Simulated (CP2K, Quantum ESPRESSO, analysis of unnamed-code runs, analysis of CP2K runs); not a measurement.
# Levels of V_O (site 2) in SiO2 (P3_221), rung by rung (CP2K), part 2 of 3

We place the charge-transition levels of V_O (site 2) in SiO2 (P3_221) with atom-centred orbitals, then repeat the energies at other levels of method to see what holds. Model: a cell of 72 host atoms with 1 O taken out.

CP2K 2026.2; CP2K Gaussian and plane waves DFT, PBEsol, SR-DZVP basis, GTH potentials; charged supercells in a uniform background, point-charge correction with alignment at far sites; energies and band edges count from a defect-free reference that was run again at each level.

So far. Step 2 (Band edges): The gap at this level is 6.63 eV. The plane-wave run of the sampling test gives 5.89 eV with the same functional, on its own k-points and positions; whether basis, potentials, k-points or positions make the difference was not traced.

### 3. Relaxing each charge state (continued)

Level of this step: CP2K Gaussian and plane waves DFT, PBEsol, SR-DZVP basis, GTH potentials; relaxation of all atoms of a defect supercell at fixed charge in a uniform background (CP2K).

The steps of the relaxation:

| step | energy less that of the first step (eV) |
| --- | --- |
| 0 | 0.0000 |
| 1 | -0.7538 |
| 2 | -0.8433 |
| 3 | -0.8847 |
| 4 | -0.9004 |
| 5 | -0.9094 |
| 6 | -0.9153 |
| 7 | -0.9029 |
| 8 | -0.9254 |
| 9 | -0.9292 |
| 10 | -0.9257 |
| 11 | -0.9352 |
| 12 | -0.9369 |
| 13 | -0.9357 |
| 14 | -0.9393 |
| 15 | -0.9393 |

The atoms that moved most (Å, the mean shift of all atoms taken out):

| atom | dx | dy | dz | length |
| --- | --- | --- | --- | --- |
| O10 | 0.093 | -0.176 | -0.200 | 0.282 |
| O52 | -0.036 | 0.128 | 0.114 | 0.175 |
| O7 | -0.118 | 0.084 | -0.091 | 0.171 |
| O29 | -0.087 | -0.079 | -0.113 | 0.162 |
| O13 | 0.055 | -0.106 | 0.097 | 0.154 |
| Si36 | -0.046 | 0.103 | -0.044 | 0.121 |
| Si56 | 0.000 | -0.052 | 0.102 | 0.115 |
| O50 | -0.035 | 0.093 | -0.042 | 0.108 |

Neighbours of the ideal centre at the end:

| atom | distance (Å) |
| --- | --- |
| Si21 | 1.634 |
| Si6 | 1.677 |
| O10 | 2.372 |
| O52 | 2.550 |
| O8 | 2.605 |
| O29 | 2.610 |
| O68 | 2.632 |
| O44 | 2.640 |

Energies on the run's own zero. States near gap, by row:

| spin | k | band | energy (eV) | filled by count |
| --- | --- | --- | --- | --- |
| up | 0 | 185 | 1.346 | 1 |
| up | 0 | 186 | 1.41 | 1 |
| up | 0 | 187 | 1.417 | 1 |
| up | 0 | 188 | 1.456 | 1 |
| up | 0 | 189 | 2.098 | 1 |
| up | 0 | 190 | 6.298 | 0 |
| up | 0 | 191 | 8.137 | 0 |
| up | 0 | 192 | 8.607 | 0 |
| up | 0 | 193 | 8.723 | 0 |
| down | 0 | 184 | 1.274 | 1 |
| down | 0 | 185 | 1.349 | 1 |
| down | 0 | 186 | 1.415 | 1 |
| down | 0 | 187 | 1.419 | 1 |
| down | 0 | 188 | 1.458 | 1 |
| down | 0 | 189 | 3.446 | 0 |
| down | 0 | 190 | 7.297 | 0 |
| down | 0 | 191 | 8.161 | 0 |
| down | 0 | 192 | 8.913 | 0 |

Spin density in the bc plane at fractional x = 0.384, through the centre, with atoms of Si and O within 0.45 Å of it.

Ten even steps from '_' (0.00 e/Å³) to '@' (0.15 e/Å³), each cell a mean:
```
________________________________________________
________________________________________________
________________________________________________
________________________________________________
________________________________________________
________________________________________________
________________________________________________
________________________________________________
________________________________________________
________________________________________________
________________________________________________
____________________________..----..____________
________________________..::==##@@##::__________
______________________..::==**%%@@%%--____..____
______________________::==##%%##**==::__________
______________________..==****==--..____________
__________________==..__..::::....______________
________________..::..__________________________
________________________________________________
________________________________________________
________________________________________________
________________________________________________
________________________________________________
________________________________________________
```
Columns run along b (8.5 Å), rows up along c (10.9 Å). Atoms in or near the plane, at fractional coordinates: Si at (0.24, 0.16), Si at (0.77, 0.00), O at (0.37, 0.28), Si at (0.23, 0.67), Si at (0.76, 0.50), O at (0.36, 0.78), O at (0.64, 0.89).

Electrostatic potential energy in the bc plane at fractional x = 0.384, through the centre, with atoms of Si and O within 0.45 Å of it. With pseudopotentials it is smooth inside the atoms' cores, unlike the true potential.

Ten even steps from '_' (-72 eV) to '@' (9 eV), each cell a mean:
```
@@@@@@@@@@@@@@@@@@@@@@@@@@@@@@%%##--__..++##%%%%
@@@@@@@@@@@@@@@@@@@@@@@@@@@@##==++##**##%%%%%%%%
@@@@@@@@@@@@@@@@@@@@@@%%%%%%--__..##@@@@@@@@@@@@
@@@@@@@@@@@@@@@@%%%%%%%%%%%%##==**@@@@@@@@@@@@@@
@@@@@@@@@@@@@@**::..##%%%%%%@@@@@@@@@@@@@@@@@@@@
@@@@@@@@%%%%%%++....##@@@@@@@@@@@@@@@@@@@@@@@@@@
@@%%##%%**====**####@@@@@@@@@@@@@@@@@@@@@@@@@@@@
@@@@%%##--____==##@@@@@@@@@@@@@@@@@@@@@@@@@@@@@@
@@@@@@##==....++%%@@@@@@@@@@@@@@@@@@@@@@@@@@@@@@
@@@@@@%%##**##%%@@@@@@@@@@@@@@@@@@%%%%%%%%@@@@@@
@@@@@@@@@@@@@@@@@@@@@@@@@@@@@@%%##++--==##%%@@@@
@@@@@@@@@@@@@@@@@@@@@@@@@@@@@@%%**..____++%%@@@@
@@@@@@@@@@@@@@@@@@@@@@@@@@@@@@%%**--..::**##%%@@
@@@@@@@@@@@@@@@@@@@@@@@@@@@@@@@@%%##**########%%
@@@@@@@@@@@@@@@@@@@@@@%%%%%%@@@@@@@@@@@@@@%%%%@@
@@@@@@@@@@@@@@@@%%%%%%%%%%%%@@@@@@@@@@@@@@@@@@@@
@@@@@@@@@@@@@@##::..**%%%%%%@@@@@@@@@@@@@@@@@@@@
@@@@@@@@%%%%%%**..__**%%@@@@@@@@@@@@@@@@@@@@@@@@
@@%%##%%**====**####@@@@@@@@@@@@@@@@@@@@@@@@@@@@
@@@@%%##--____--##@@@@@@@@@@@@@@@@@@@@@@@@@@@@@@
@@@@@@##==__..==##@@@@@@@@@@@@@@@@@@@@@@@@@@@@@@
@@@@@@%%##****##%%@@@@@@@@@@@@@@@@%%%%%%@@@@@@@@
@@@@@@@@@@@@@@@@@@@@@@@@@@@@@@@@%%**==++##%%@@@@
@@@@@@@@@@@@@@@@@@@@@@@@@@@@@@%%##::____++%%@@@@
```
Columns run along b (8.5 Å; values clipped at the 3rd and 97th percentile), rows up along c (10.9 Å). Atoms in or near the plane, at fractional coordinates: Si at (0.24, 0.16), Si at (0.77, 0.00), O at (0.37, 0.28), Si at (0.23, 0.67), Si at (0.76, 0.50), O at (0.36, 0.78), O at (0.64, 0.89).

The states that were run, at the zone centre alone, on 1 thread of Arm Neoverse V1, shared host:

| charge | moment (μB) | outcome | structures computed | largest displacement of a host atom from its site (Å) | lowest empty less highest filled level (eV) |
| --- | --- | --- | --- | --- | --- |
| −1 | 1 | not converged | - | - | - |
| 0 | 0 | converged | 25 | 0.44 | 6.15 |
| +1 | 1 | converged | 16 | 0.31 | 1.35 |
| +2 | 0 | converged | 37 | 1.34 | 4.78 |

Against the host's sites the lattice moves most at charge +2 (1.34 Å); the smallest move among the states is 0.31 Å.

### 4. Corrections and levels

A charged cell interacts with its images and the background. The point-charge term, screened by the static dielectric constant, takes that out, and the potential far from the defect is aligned with the host's. Chemical potentials: O (O2 molecule) and Si (diamond), run alike.

By state, in eV; the first energy still holds the atoms taken out or put in:

| charge | moment (μB) | energy over the host, electrons at the valence top | point-charge term | potential shift at far sites | its spread | correction |
| --- | --- | --- | --- | --- | --- | --- |
| 0 | 0 | 437.989 | 0.000 | - | - | 0.000 |
| +1 | 1 | 437.300 | 0.448 | -0.139 | 0.048 | 0.309 |
| +2 | 0 | 434.073 | 1.794 | -0.391 | 0.339 | 1.012 |

Potentials at atomic sites for charge +1, some of the atoms; distances and the model charge refer to the site on which the defect was built:

| atom | distance from that site (Å) | potential less the host's (eV) | point-charge model (eV) |
| --- | --- | --- | --- |
| Si21 | 1.634 | -0.116 | -1.031 |
| O44 | 2.640 | -0.463 | -0.326 |
| O16 | 3.544 | 0.015 | -0.051 |
| O50 | 4.135 | -0.066 | 0.054 |
| Si19 | 4.622 | -0.024 | 0.071 |
| O49 | 4.877 | 0.008 | 0.044 |
| O35 | 5.153 | -0.042 | 0.125 |
| O62 | 5.432 | 0.061 | 0.169 |
| Si22 | 5.931 | 0.034 | 0.190 |
| Si58 | 6.665 | 0.065 | 0.240 |
| O30 | 7.326 | 0.063 | 0.230 |

Over the charge states the far sites scatter by a standard deviation of up to 0.34 eV about the model, a measure of how poorly the alignment is known.

Limit set by the element alone; other compounds of these elements are not counted. Chemical potentials from the elements' reference states: O 0.00 eV, Si -8.13 eV. Formation energy by charge state (O-rich; gap 6.63 eV):

| charge | at valence top (eV) | at conduction bottom (eV) | correction included (eV) |
| --- | --- | --- | --- |
| +2 | 2.14 | 15.41 | 1.01 |
| +1 | 4.67 | 11.30 | 0.31 |
| 0 | 5.05 | 5.05 | 0.00 |

(Fermi level (eV), lowest formation energy (eV)): (0.00, 2.14), (0.60, 3.35), (1.21, 4.55), (1.81, 5.05), (2.41, 5.05), (3.01, 5.05), (3.62, 5.05), (4.22, 5.05), (4.83, 5.05), (5.43, 5.05), (6.03, 5.05), (6.63, 5.05)

Limit set by the element alone; other compounds of these elements are not counted. Chemical potentials from the elements' reference states: Si 0.00 eV, O -4.07 eV. Formation energy by charge state (Si-rich; gap 6.63 eV):

| charge | at valence top (eV) | at conduction bottom (eV) | correction included (eV) |
| --- | --- | --- | --- |
| +2 | -1.92 | 11.35 | 1.01 |
| +1 | 0.60 | 7.24 | 0.31 |
| 0 | 0.98 | 0.98 | 0.00 |

```csv
Fermi level (eV),lowest formation energy (eV)
0.00,-1.92
0.60,-0.72
1.21,0.49
1.81,0.98
2.41,0.98
3.01,0.98
3.62,0.98
4.22,0.98
4.83,0.98
5.43,0.98
6.03,0.98
6.63,0.98
```

So at this level: (+2/+1) at 2.52 eV (3.23 without the correction) and (+1/0) at 0.38 eV (0.69 without the correction), in a gap of 6.63 eV. Charge +1 is not the lowest at any Fermi level, so the levels next to it are not crossed: the charge changes at (+2/0), 1.45 eV. At the zone centre alone a defect band is sampled at one point, which in cells of this size can move these levels by tenths of an eV or more.

[end of part 2 of 3]

[Logs are printed without paths, hosts, clocks, repeated set-up lines and the standing remarks that a program may print on its own settings, such as how far it seeks lower states.]

[Hosts, paths, dates, database ids (printed as entryN), source tags and the programs' standing remarks are cut or masked in the printed files.]

[For some hosts the program warned that the k-mesh of the response run may be too coarse for force constants and the static dielectric constant; such warnings are not shown here.]

[Charge tables in the logs are Mulliken or Hirshfeld populations, whose sizes and signs can differ; where basis functions stand at a vacancy, SIESTA counts their charge against the missing atom's valence.]

[In relaxation paths of CP2K, step 0 can be the structure after the first move, since the trajectory file begins there, and the last row can be the final structure solved once more.]

[This study's Quantum ESPRESSO runs used version 7.5.]
